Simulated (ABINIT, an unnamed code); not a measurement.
# Excitons of RbBr (Pm-3m): kernels and approximations, part 2 of 2

Wanted: excitons and ε₂ of RbBr (Pm-3m), with cost.

ABINIT 10.8.3.22 (patched build) and the unnamed code; LDA and many-body steps on it, plane waves. Known limits of the many-body steps: not at the basis limit; no spin-orbit coupling; coarse k mesh; bindings not settled in the k mesh.

So far. Step 13 (Empty states on the mesh, 6×6×6 mesh, 22 bands): On this mesh the gap is 3.810 eV.

**14. Denser, shifted k mesh (6×6×6)**

This step: Bethe-Salpeter equation on LDA with a scissors shift, plane waves, norm-conserving pseudopotentials.

Input file run.abi:

```
acell 3*1.0 Angstrom
rprim 
  4.126077300000 0.000000000000 0.000000000000
  0.000000000000 4.126077300000 0.000000000000
  0.000000000000 0.000000000000 4.126077300000
ntypat 2
znucl 37 35
natom 2
typat 1 2
xred 
  0.000000000000 0.000000000000 0.000000000000
  0.500000000000 0.500000000000 0.500000000000
pp_dirpath "pseudos"
pseudos "Rb.upf, Br.upf"
ecut 18
ngkpt 6 6 6
nshiftk 1
shiftk 0.11 0.21 0.31
kptopt 3
chksymbreak 0
istwfk *1
occopt 1
irdwfk 1
optdriver 99
bs_calctype 1
mbpt_sciss 2.420 eV
bs_loband 6
nband 14
bs_exchange_term 1
bs_coulomb_term 21
bs_coupling 0
bs_algorithm 2
bs_freq_mesh 0 12 0.1 eV
zcut 0.15 eV
ecuteps 3
ecutwfn 12
inclvkb 2
mdf_epsinf 2.97
irdden 1
bs_haydock_niter 300
bs_haydock_tol -0.02 0
indata_prefix "in"
outdata_prefix "out"
tmpdata_prefix "tmp"
```

Command:

```sh
$ abinit run.abi > log
```

This step gave:

| Item | Value |
| --- | --- |
| direct gap of the transition levels | 6.381 eV |
| transitions in the window | 3888 |
| Coulomb term of one mesh cell | 0.5556 eV |

The ε₂ has structure finer than the step of the table below, so its rows give means over 0.25 eV, whole bins alone (the curve runs from 0 to 11.9 eV). Peaks (eV: height): BSE 5.800: 2.58, 7.200: 4.47, 7.900: 5.26, 9.500: 3.05, 10.600: 4.59; no electron-hole interaction 8.900: 5.54, 11.400: 4.64; Kohn-Sham, no shift 6.500: 5.53, 9.000: 4.65.

Mean over the three Cartesian directions of q; broadening 0.15 eV; transition window only. Limits: finite bands, cutoff and mesh; no spin-orbit coupling; exciton not shown settled in the k mesh. ε₂ against photon energy; means over each step:

| photon energy (eV) | BSE | no electron-hole interaction | Kohn-Sham, no shift |
| --- | --- | --- | --- |
| 0.25 | 0.00175 | 0.001 | 0.00266 |
| 0.50 | 0.00352 | 0.00206 | 0.00536 |
| 0.75 | 0.00537 | 0.00310 | 0.00816 |
| 1.00 | 0.00728 | 0.00418 | 0.0111 |
| 1.25 | 0.00929 | 0.00531 | 0.0144 |
| 1.50 | 0.0115 | 0.00649 | 0.0180 |
| 1.75 | 0.0138 | 0.00772 | 0.0220 |
| 2.00 | 0.0164 | 0.00905 | 0.0267 |
| 2.25 | 0.0194 | 0.0105 | 0.0323 |
| 2.50 | 0.0227 | 0.0120 | 0.0391 |
| 2.75 | 0.0265 | 0.0137 | 0.0480 |
| 3.00 | 0.0311 | 0.0156 | 0.0601 |
| 3.25 | 0.0365 | 0.0177 | 0.0785 |
| 3.50 | 0.0433 | 0.0201 | 0.114 |
| 3.75 | 0.0517 | 0.0228 | 0.219 |
| 4.00 | 0.0627 | 0.0260 | 0.427 |
| 4.25 | 0.0777 | 0.0297 | 0.540 |
| 4.50 | 0.0994 | 0.0342 | 0.697 |
| 4.75 | 0.133 | 0.0398 | 0.912 |
| 5.00 | 0.195 | 0.0468 | 1.08 |
| 5.25 | 0.333 | 0.0562 | 1.19 |
| 5.50 | 0.843 | 0.0696 | 1.57 |
| 5.75 | 2.12 | 0.0912 | 2.24 |
| 6.00 | 2.02 | 0.138 | 3.12 |
| 6.25 | 2.23 | 0.292 | 4.46 |
| 6.50 | 2.41 | 0.466 | 5.34 |
| 6.75 | 2.43 | 0.594 | 5.09 |
| 7.00 | 3.08 | 0.754 | 4.69 |
| 7.25 | 4.16 | 0.995 | 3.56 |
| 7.50 | 3.76 | 1.11 | 3.23 |
| 7.75 | 4.64 | 1.28 | 3.06 |
| 8.00 | 4.17 | 1.76 | 2.86 |
| 8.25 | 2.83 | 2.49 | 2.85 |
| 8.50 | 2.30 | 3.52 | 2.92 |
| 8.75 | 2.16 | 4.87 | 3.65 |
| 9.00 | 2.05 | 5.29 | 4.52 |
| 9.25 | 2.53 | 5.04 | 4.07 |
| 9.50 | 2.93 | 4.35 | 2.93 |
| 9.75 | 2.38 | 3.35 | 2.05 |
| 10.00 | 2.03 | 3.19 | 1.53 |
| 10.25 | 2.47 | 2.99 | 1.23 |
| 10.50 | 4.03 | 2.84 | 0.861 |
| 10.75 | 3.80 | 2.85 | 0.541 |
| 11.00 | 2.99 | 3.05 | 0.341 |
| 11.25 | 2.01 | 4.03 | 0.228 |
| 11.50 | 1.49 | 4.52 | 0.145 |
| 11.75 | 1.10 | 3.71 | 0.0957 |

**15. Window without empty bands**

Edit run.abi of step 14 so:

```diff
@@ -15,6 +15,6 @@
 ecut 18
-ngkpt 6 6 6
+ngkpt 4 4 4
 nshiftk 1
-shiftk 0.11 0.21 0.31
-kptopt 3
+shiftk 0 0 0
+kptopt 1
 chksymbreak 0
@@ -27,16 +27,13 @@
 bs_loband 6
-nband 14
+nband 8
 bs_exchange_term 1
-bs_coulomb_term 21
+bs_coulomb_term 11
 bs_coupling 0
-bs_algorithm 2
-bs_freq_mesh 0 12 0.1 eV
+bs_algorithm 1
+bs_freq_mesh 0 9 0.05 eV
 zcut 0.15 eV
-ecuteps 3
+ecuteps 3.6
 ecutwfn 12
 inclvkb 2
-mdf_epsinf 2.97
-irdden 1
-bs_haydock_niter 300
-bs_haydock_tol -0.02 0
+irdscr 1
 indata_prefix "in"
```

Command:

```sh
$ abinit run.abi > log
```

The run stopped with an error.

The program's words: BSp%nbnds cannot be smaller than homo while BSp%nbnds = 8 and Dtset%nelect =    16.00

The fault put into this input: window without empty bands.

**16. The runs together**

| run | mesh | transitions | broadening (eV) | direct gap (eV) | lowest state (eV) | binding (eV) | mesh cell's term (eV) | tallest peak (eV) | height |
| --- | --- | --- | --- | --- | --- | --- | --- | --- | --- |
| excitons | 4×4×4 | 1152 | 0.15 | 6.252 | 5.346 | 0.906 | 0.869 | 6.50 | 7.02 |
| triplet (no exchange term) | 4×4×4 | 576 | 0.15 | 6.252 | 5.315 | 0.936 | 0.869 | - | - |
| beyond Tamm-Dancoff | 4×4×4 | 576 | 0.15 | 6.252 | 5.350 | 0.902 | 0.869 | 6.50 | 6.55 |
| RPA with local fields (no direct term) | 4×4×4 | 1152 | 0.15 | 6.252 | - | - | - | 9.00 | 4.23 |
| model screening | 4×4×4 | 1152 | 0.15 | 6.252 | - | - | 0.833 | 6.60 | 6.16 |
| shifted k mesh (4×4×4) | 4×4×4 | 1152 | 0.15 | 6.532 | - | - | 0.833 | 7.80 | 5.12 |
| denser, shifted k mesh (6×6×6) | 6×6×6 | 3888 | 0.15 | 6.381 | - | - | 0.556 | 7.90 | 5.26 |

**17. What came out**

| Property | Result |
| --- | --- |
| excitons | lowest state 5.346 eV (not settled in the k mesh) |
| triplet (no exchange term) | lowest state 5.315 eV (not settled in the k mesh) |
| beyond Tamm-Dancoff | lowest state 5.350 eV (not settled in the k mesh) |
| RPA with local fields (no direct term) | tallest peak 9.0 eV |
| model screening | tallest peak 6.6 eV |
| shifted k mesh (4×4×4) | tallest peak 7.8 eV |
| denser, shifted k mesh (6×6×6) | tallest peak 7.9 eV |

On the 4×4×4 mesh the lowest exciton lies at 5.346 eV, 0.906 eV below the direct gap; one cell of the mesh carries a screened Coulomb term of 0.87 eV, so this binding is not shown settled. Triplet (no exchange term), against «excitons (4×4×4)»: the lowest state moves by −0.030 eV (keys changed: nband, bs_exchange_term and bs_freq_mesh). Triplets are dark. Beyond Tamm-Dancoff, against «excitons (4×4×4)»: the lowest state stays within 0.01 eV (keys changed: nband, bs_coupling and bs_freq_mesh). RPA with local fields (no direct term), against «excitons (4×4×4)»: the tallest peak goes from 6.50 eV to 9.00 eV (keys changed: bs_coulomb_term, bs_algorithm, bs_haydock_niter and bs_haydock_tol). Model screening, against «excitons (4×4×4)»: the tallest peak goes from 6.50 eV to 6.60 eV (keys changed: bs_coulomb_term, bs_algorithm, irdscr, mdf_epsinf, irdden, bs_haydock_niter and bs_haydock_tol). Shifted k mesh (4×4×4), against «model screening (4×4×4)»: the tallest peak goes from 6.60 eV to 7.80 eV (keys changed: shiftk, kptopt, bs_freq_mesh and ecuteps). Denser, shifted k mesh (6×6×6), against «shifted k mesh (4×4×4)»: the tallest peak goes from 7.80 eV to 7.90 eV (keys changed: ngkpt and bs_freq_mesh). For «beyond Tamm-Dancoff» the program prints the energy to 0.01 eV alone, so further digits and smaller shifts mean nothing. A rigid shift treats all transitions alike. In the G0W0 table the openings from the upper filled bands to the empty bands at the same k run from +2.44 to +2.88 eV (median +2.64), where the shift is +2.42 eV, so peaks stand off by such differences. Lines within a few meV of each other can be one level split by numerical noise, or distinct levels. Screening is static and electronic alone, and only transitions inside the band window count. The 4×4×4 mesh is coarse for this cell, which bears on the long-range parts of exchange and screening. The many-body steps are scalar-relativistic: spin-orbit coupling is not in them.

[Paths, hosts, dates, memory and timing lines, banners, echoed tables and standing remarks are left out of the program output.]

[Logs are printed without paths, hosts, clocks, repeated set-up lines and the standing remarks that a program may print on its own settings, such as how far it seeks lower states.]

[Runs of the session that timed out or met a known fault of the program may be left out.]

[Hosts, paths, dates, database ids (printed as entryN), source tags and the programs' standing remarks are cut or masked in the printed files.]

[G0W0 gaps are taken among the corrected bands and points alone; a level outside them can change the order at an edge.]

[Where the unnamed code stands beside ABINIT at settings called matched, ABINIT's density can come from a denser mesh and the files from another edition; pairs whose starting gaps differed by over 0.03 eV were left out, so agreement reads better than it is.]
